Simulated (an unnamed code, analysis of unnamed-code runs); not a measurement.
# MnSO4 (Cmcm): does an added hole stay on Mn?, part 2 of 2

Question: does an added hole stay on the Mn atom where it is started in MnSO4 (Cmcm), and if so, how high is the barrier for a hop to another Mn site nearby? Model: a cell of 48 host atoms.

unnamed code; plane-wave PAW DFT, PBEsol+U; relaxation of all atoms of a supercell at fixed charge in a uniform background; PAW set soft_1.

So far. Step 2 (The cell without the carrier): The largest displacement from an ideal site is 0.006 Å.

### 3. The hole on the first site

The nearest neighbour or neighbours of the site start displaced and the site's starting moment is changed by the carrier's spin, since a carrier doesn't trap itself in the undistorted lattice.

Contents of A.relax/input.yaml:

```yaml
crystal:
  lattice:
    - [0.0, 8.12012319, 6.84789516]
    - [5.27984312, -1.4e-07, 6.84789533]
    - [5.27984312, 8.12012333, -1.7e-07]
  atoms:
    - { symbol: Mn, position: [-0.00023, 0.00018, -0.00013], spin: 5.0 }
    - { symbol: Mn, position: [-0.000185, 9.1e-05, 0.499776], spin: 5.0 }
    - { symbol: Mn, position: [0.499796, 0.500097, -0.000203], spin: 5.0 }
    - { symbol: Mn, position: [0.499794, 0.500148, 0.499862], spin: 4.0 }
    - { symbol: Mn, position: [0.249828, 0.250068, 0.249865], spin: -5.0 }
    - { symbol: Mn, position: [0.249746, 0.250184, 0.749868], spin: -5.0 }
    - { symbol: Mn, position: [0.749727, 0.750216, 0.249843], spin: -5.0 }
    - { symbol: Mn, position: [0.749822, 0.750082, 0.749801], spin: -5.0 }
    - { symbol: S, position: [0.05116, 0.698776, 0.301067] }
    - { symbol: S, position: [0.051166, 0.698839, 0.801063] }
    - { symbol: S, position: [0.551117, 0.198765, 0.301145] }
    - { symbol: S, position: [0.55116, 0.198751, 0.801091] }
    - { symbol: S, position: [0.448591, 0.80137, 0.198407] }
    - { symbol: S, position: [0.448491, 0.801413, 0.6985] }
    - { symbol: S, position: [0.948538, 0.301439, 0.198476] }
    - { symbol: S, position: [0.948534, 0.301383, 0.698457] }
    - { symbol: O, position: [0.009655, 0.240306, 0.028369] }
    - { symbol: O, position: [0.009723, 0.240173, 0.528355] }
    - { symbol: O, position: [0.509789, 0.74012, 0.028319] }
    - { symbol: O, position: [0.509301, 0.729539, 0.526999] }
    - { symbol: O, position: [0.49008, 0.270954, 0.472608] }
    - { symbol: O, position: [0.489783, 0.260072, 0.971237] }
    - { symbol: O, position: [0.989752, 0.760138, 0.471209] }
    - { symbol: O, position: [0.989725, 0.76026, 0.971189] }
    - { symbol: O, position: [0.22126, 0.528655, 0.239897] }
    - { symbol: O, position: [0.233736, 0.527345, 0.729171] }
    - { symbol: O, position: [0.721251, 0.028681, 0.239972] }
    - { symbol: O, position: [0.721283, 0.028653, 0.739866] }
    - { symbol: O, position: [0.278453, 0.971461, 0.259783] }
    - { symbol: O, position: [0.278379, 0.971535, 0.759925] }
    - { symbol: O, position: [0.765974, 0.472949, 0.270633] }
    - { symbol: O, position: [0.778419, 0.471499, 0.75982] }
    - { symbol: O, position: [0.087846, 0.342044, 0.157607] }
    - { symbol: O, position: [0.087778, 0.342106, 0.657592] }
    - { symbol: O, position: [0.58781, 0.842158, 0.157515] }
    - { symbol: O, position: [0.587736, 0.842094, 0.657678] }
    - { symbol: O, position: [0.092019, 0.837904, 0.161856] }
    - { symbol: O, position: [0.092047, 0.837928, 0.661799] }
    - { symbol: O, position: [0.591921, 0.337859, 0.161877] }
    - { symbol: O, position: [0.587673, 0.345556, 0.65425] }
    - { symbol: O, position: [0.412028, 0.157851, 0.341901] }
    - { symbol: O, position: [0.412061, 0.157921, 0.84177] }
    - { symbol: O, position: [0.912052, 0.657967, 0.341737] }
    - { symbol: O, position: [0.912077, 0.657993, 0.841735] }
    - { symbol: O, position: [0.412225, 0.654487, 0.345186] }
    - { symbol: O, position: [0.407794, 0.662141, 0.837573] }
    - { symbol: O, position: [0.907791, 0.162201, 0.337581] }
    - { symbol: O, position: [0.907798, 0.162184, 0.837606] }
total_charge: 1
basis:
  ecutwfc: 420
  xc_grid: 2
hamiltonian:
  xc: pbesol
  hubbard:
    sites: [{ species: Mn, l: d, u_eff: 4.5 }]
    projectors: ortho-atomic
  pseudopotentials: { kind: paw, paw: { folder: soft_1 }, xc_functional: pbe }
kpoints:
  mp_grid: { grid: [1, 1, 1] }
magnetization:
  spin_polarized: true
  initial_magnetization: -1
  spin_locking: { lock_magnetization: hard }
scf:
  occupations: { method: fermi_dirac, width: 0.01 }
  max_iter: 120
  lower_state_search: "off"
output:
  forces: true
relax:
  f_tol: 0.015
  max_steps: 70
  escape_saddle: false
checkpoint:
  write: "../A.relax.run"
  compress: false
  write_wavefunctions: true
  write_every: 100000
```

On the command line:

```bash
> dft run input.yaml --threads 8 --pin off --max-ram 18841MiB --backend cpu --events-out ev --progress --plain --runs-dir out
```

Numbers of over 12 decimals in the logs are rounded to 6 here.

What it wrote:

```text
[...]
Crystal: 48 atoms, lattice volume = 587.179 Å³
Basis set: ecut = 420 eV, 11465 PW (Γ), exchange–correlation on 144×120×144 points (8 copies of the dense FFT grid, shifted against one another)
Bands: 228, of which v1, the nominal top of the filled ones, is band 180 counted from 1 (179 counted from 0)
Symmetry: 1 space group operations
[...]
k-points: 1
[...]
Starting moments: Σ|m| = 39 μB on 8 of 48 sites
[...]
SCF iter   1: F=—  HF=-56042.363467 eV  |F-HF|=—  |Δ(HF+E_count)|=         —  Δρ=2.42e-1 (↑2.40e-1 ↓2.42e-1)  dr2=1.26e3  dr2_m=8.63e1  M=-1.000 μB ∫|m|=15.906 μB  β_m=0.30  ethr=3.10e-3  ⟨swp⟩=6.0  Hψ=2015  notcnv=0  defer=11
[...]
spin=Collinear: Kerker preconditioning applied to the charge; magnetization (m = ρ↑ − ρ↓) channel mixes plain (no charge-response kernel on spin).
SCF iter   2: F=—  HF=-55981.811326 eV  |F-HF|=—  |Δ(HF+E_count)|=    6.06e1  Δρ=7.36e-2 (↑7.07e-2 ↓7.36e-2)  dr2=8.42e1  dr2_m=4.18e0  M=-1.000 μB ∫|m|=38.150 μB  β_m=0.28  ethr=3.10e-3  ⟨swp⟩=4.0  Hψ=1272  notcnv=0  defer=70
[...]
SCF iter  15: F=-55964.607509 eV  HF=-55964.607509 eV  |F-HF|=1.44e-7  |Δ(HF+E_count)|=   5.86e-7  Δρ=1.21e-5 (↑1.21e-5 ↓5.32e-6)  dr2=1.14e-6  dr2_m=2.00e-7  M=-1.000 μB ∫|m|=39.045 μB  ethr=1.57e-9  ⟨swp⟩=4.0  Hψ=1306  notcnv=0
SCF 1 converged in 15 iterations: F = -55964.607509 eV  dr2 = 1.14e-6
[...]
relax step   1: F+E_penalty+E_count = -55964.60750884 eV  Δ(F+E_penalty+E_count) = +0.000e0 eV  max|allowed force component| = 1.583e0 eV/Å  Δτ_max = 0.0000 Å  (15 SCF iters, dr2 threshold 5.63e-6 eV, accepted)
[...]
relax step   2: F+E_penalty+E_count = -55964.91423693 eV  Δ(F+E_penalty+E_count) = -3.067e-1 eV  max|allowed force component| = 1.071e0 eV/Å  Δτ_max = 0.0397 Å  (6 SCF iters, dr2 threshold 1.00e-4 eV, accepted)
relax step   3: F+E_penalty+E_count = -55965.11408314 eV  Δ(F+E_penalty+E_count) = -1.998e-1 eV  max|allowed force component| = 1.287e-1 eV/Å  Δτ_max = 0.0565 Å  (9 SCF iters, dr2 threshold 7.16e-5 eV, accepted)
relax step   4: F+E_penalty+E_count = -55965.12063642 eV  Δ(F+E_penalty+E_count) = -6.553e-3 eV  max|allowed force component| = 1.526e-1 eV/Å  Δτ_max = 0.0094 Å  (11 SCF iters, dr2 threshold 1.03e-6 eV, accepted)
relax step   5: F+E_penalty+E_count = -55965.12479042 eV  Δ(F+E_penalty+E_count) = -4.154e-3 eV  max|allowed force component| = 9.520e-2 eV/Å  Δτ_max = 0.0100 Å  (10 SCF iters, dr2 threshold 1.46e-6 eV, accepted)
relax step   6: F+E_penalty+E_count = -55965.12803755 eV  Δ(F+E_penalty+E_count) = -3.247e-3 eV  max|allowed force component| = 1.335e-1 eV/Å  Δτ_max = 0.0146 Å  (12 SCF iters, dr2 threshold 3.53e-6 eV, accepted)
relax step   7: F+E_penalty+E_count = -55965.13318176 eV  Δ(F+E_penalty+E_count) = -5.144e-3 eV  max|allowed force component| = 1.659e-1 eV/Å  Δτ_max = 0.0241 Å  (11 SCF iters, dr2 threshold 6.94e-6 eV, accepted)
relax step   8: F+E_penalty+E_count = -55965.14944337 eV  Δ(F+E_penalty+E_count) = -1.626e-2 eV  max|allowed force component| = 3.364e-1 eV/Å  Δτ_max = 0.0323 Å  (9 SCF iters, dr2 threshold 2.75e-5 eV, accepted)
relax step   9: F+E_penalty+E_count = -55965.13286475 eV  Δ(F+E_penalty+E_count) = +1.658e-2 eV  max|allowed force component| = 3.450e-1 eV/Å  Δτ_max = 0.0698 Å  (6 SCF iters, dr2 threshold 1.00e-4 eV, rejected (line search))
relax step  10: F+E_penalty+E_count = -55965.16798042 eV  Δ(F+E_penalty+E_count) = -1.854e-2 eV  max|allowed force component| = 2.210e-1 eV/Å  Δτ_max = 0.0338 Å  (12 SCF iters, accepted)
relax step  11: F+E_penalty+E_count = -55965.17200089 eV  Δ(F+E_penalty+E_count) = -4.020e-3 eV  max|allowed force component| = 8.571e-2 eV/Å  Δτ_max = 0.0192 Å  (6 SCF iters, dr2 threshold 2.11e-5 eV, accepted)
relax step  12: F+E_penalty+E_count = -55965.17345804 eV  Δ(F+E_penalty+E_count) = -1.457e-3 eV  max|allowed force component| = 2.572e-2 eV/Å  Δτ_max = 0.0082 Å  (7 SCF iters, dr2 threshold 1.11e-6 eV, accepted)
relax step  13: F+E_penalty+E_count = -55965.17385031 eV  Δ(F+E_penalty+E_count) = -3.923e-4 eV  max|allowed force component| = 2.532e-2 eV/Å  Δτ_max = 0.0047 Å  (8 SCF iters, accepted)
relax step  14: F+E_penalty+E_count = -55965.17400013 eV  Δ(F+E_penalty+E_count) = -1.498e-4 eV  max|allowed force component| = 1.559e-2 eV/Å  Δτ_max = 0.0030 Å  (8 SCF iters, accepted)
SCF iter   1: F=—  HF=-55965.175163 eV  |F-HF|=—  |Δ(HF+E_count)|=         —  Δρ=3.18e-4 (↑3.18e-4 ↓2.05e-4)  dr2=7.89e-4  dr2_m=7.35e-5  M=-1.000 μB ∫|m|=39.531 μB  β_m=0.30  ethr=2.32e-6  ⟨swp⟩=4.5  Hψ=1129  notcnv=0  defer=84
[...]
SCF iter   7: F=-55965.174053 eV  HF=-55965.174053 eV  |F-HF|=1.12e-8  |Δ(HF+E_count)|=   1.99e-8  Δρ=2.48e-6 (↑2.48e-6 ↓1.41e-6)  dr2=5.86e-8  dr2_m=7.09e-9  M=-1.000 μB ∫|m|=39.531 μB  ethr=2.79e-11  ⟨swp⟩=3.0  Hψ=1716  notcnv=0
SCF 15 converged in 7 iterations: F = -55965.174053 eV  dr2 = 5.86e-8
relax step  15: F+E_penalty+E_count = -55965.17405310 eV  Δ(F+E_penalty+E_count) = -5.297e-5 eV  max|allowed force component| = 7.755e-3 eV/Å  Δτ_max = 0.0040 Å  (7 SCF iters, accepted)
NSCF: frozen V_eff on 1 k-points
[...]
SCF converged after 7 iterations
[...]
Magnetization: -1.0000 μB (179.0000 up, 180.0000 down)
Absolute magnetization: 39.5438 μB (∫|ρ↑−ρ↓|, with the PAW one-centre terms)
[...]
Per-site moments (μB) at R_I (Å): [(4.177688, 0.874838), (4.178465, 0.874877), (4.178359, 0.874866), [... 45 left out ...]
Free energy (F): -55965.174053 eV
[...]
Internal energy: -55965.173887 eV  (E = F + TS)
E sigma→0 (E₀):  -55965.173970 eV
Entropy (-TS):   -0.000166 eV (-0.003 meV/atom)
Fermi energy:    5.188847 (↑ 5.185317, ↓ 7.379963) eV
[...]
--- Forces (eV/Å), atoms counted from 1 ---
  atom   1  Mn     0.00079446    -0.00054160     0.00057800
  atom   2  Mn     0.00049384    -0.00075882     0.00085856
  [... 1 atom left out ...]
  atom   4  Mn    -0.00082537     0.00049534    -0.00056898
  [... 5 atoms left out ...]
  atom  10  S      0.00292907     0.00343045     0.00132572
  [... 2 atoms left out ...]
  atom  13  S     -0.00067089     0.00020713    -0.00347176
  [... 6 atoms left out ...]
  atom  20  O     -0.00259433    -0.00103760     0.00189409
  [... 2 atoms left out ...]
  atom  23  O      0.00197268     0.00338047    -0.00325626
  [... 2 atoms left out ...]
  atom  26  O      0.00033443     0.00001155    -0.00138090
  [... 2 atoms left out ...]
  atom  29  O     -0.00130262     0.00049716    -0.00059507
  [... 8 atoms left out ...]
  atom  38  O     -0.00040007    -0.00229821    -0.00164404
  [... 6 atoms left out ...]
  atom  45  O     -0.00017631    -0.00050639     0.00085044
  [... 3 atoms left out ...]
  max |Σ_I F_I| component: 6.59e-6 eV/Å
--- Band table (eV) ---
[...]
Occupation matrices written to <dir>
--- Relaxed structure (15 steps of the walk, 14 accepted, 0 SCFs on fresh bases) ---
  F+E_penalty+E_count = -55965.17405310 eV   max|allowed force component| = 7.755e-3 eV/Å
  atoms:
    - { symbol: Mn, position: [-0.000170, 6.688017728178525e-5, -0.000204] }
    - { symbol: Mn, position: [-0.000180, 5.818600900733278e-5, 0.499809] }
    [... 1 atom left out ...]
    - { symbol: Mn, position: [0.499844, 0.500126, 0.499772] }
    [... 5 atoms left out ...]
    - { symbol: S, position: [0.053327, 0.700556, 0.799283] }
    [... 2 atoms left out ...]
    - { symbol: S, position: [0.446374, 0.799706, 0.200239] }
    [... 6 atoms left out ...]
    - { symbol: O, position: [0.507584, 0.738386, 0.529870] }
    [... 2 atoms left out ...]
    - { symbol: O, position: [0.992029, 0.761828, 0.469711] }
    [... 2 atoms left out ...]
    - { symbol: O, position: [0.223769, 0.530134, 0.738007] }
    [... 2 atoms left out ...]
    - { symbol: O, position: [0.275941, 0.970139, 0.261539] }
    [... 8 atoms left out ...]
    - { symbol: O, position: [0.094775, 0.839739, 0.660163] }
    [... 6 atoms left out ...]
    - { symbol: O, position: [0.404938, 0.660531, 0.339377] }
    [... 3 atoms left out ...]
```

The job ended after 1.9 min (8 threads of Arm Neoverse N1, shared host; peak memory 1.2 GiB).

Relaxation path:

```csv
step,energy less that of the first step (eV),largest force component (eV/Å)
1,0.0000,1.5829
2,-0.3067,1.0705
3,-0.5066,0.1287
4,-0.5131,0.1526
5,-0.5173,0.0952
6,-0.5205,0.1335
7,-0.5257,0.1659
8,-0.5419,0.3364
9,-0.5254,0.3450
10,-0.5605,0.2210
11,-0.5645,0.0857
12,-0.5659,0.0257
13,-0.5663,0.0253
14,-0.5665,0.0156
15,-0.5665,0.0078
```

Relaxation step 9 was tried and not accepted.

The atoms that moved most (Å):

```csv
atom,dx,dy,dz,length
O45,0.001,-0.106,-0.009,0.107
O40,0.001,0.105,0.008,0.106
O31,-0.064,0.007,0.048,0.080
O21,-0.063,-0.008,-0.049,0.080
O20,0.062,0.009,0.049,0.079
O26,0.061,-0.009,-0.049,0.079
O39,0.001,0.009,0.032,0.034
O47,0.000,-0.008,-0.032,0.033
```

The moves above count from the input, in which the site's nearest neighbours were already displaced; the distances below compare with the cell without the carrier.

Distances from Mn4 without and with the hole:

```csv
atom,without (Å),with (Å)
O45,2.12,2.12
O40,2.12,2.12
O26,2.24,2.22
O20,2.24,2.22
O21,2.25,2.22
O31,2.25,2.22
```

The largest changes of the moments are -0.05 μB on Mn1, -0.04 μB on Mn3 and -0.04 μB on Mn2. The carrier did not stay on the chosen site.

### 4. What came out

```json
{
 "carrier trapped on the chosen site": "no",
 "size of the moment change on that site": "0.04 μB"
}
```

With PBEsol+U (4.5 eV) (Mn d 4.5 eV) the hole does not stay on the chosen Mn atom: it is spread over more than 30 atoms in effect, so no hop between such sites was computed. The magnetic order was assumed and need not be the ground state; parallel spins on neighbours help a carrier to spread. The search for lower electronic states was switched off. Another U, a hybrid or another start may give another answer. Keep in mind: sampling at the zone centre alone can move energies of charged and open-shell states by tenths of an eV or more in cells of this size; the images are only 8.6 Å apart; gap and trapping depend on the U chosen (Mn d 4.5 eV).

[Logs are printed without paths, hosts, clocks, repeated set-up lines and the standing remarks that a program may print on its own settings, such as how far it seeks lower states.]

[Hosts, paths, dates, database ids (printed as entryN), source tags and the programs' standing remarks are cut or masked in the printed files.]
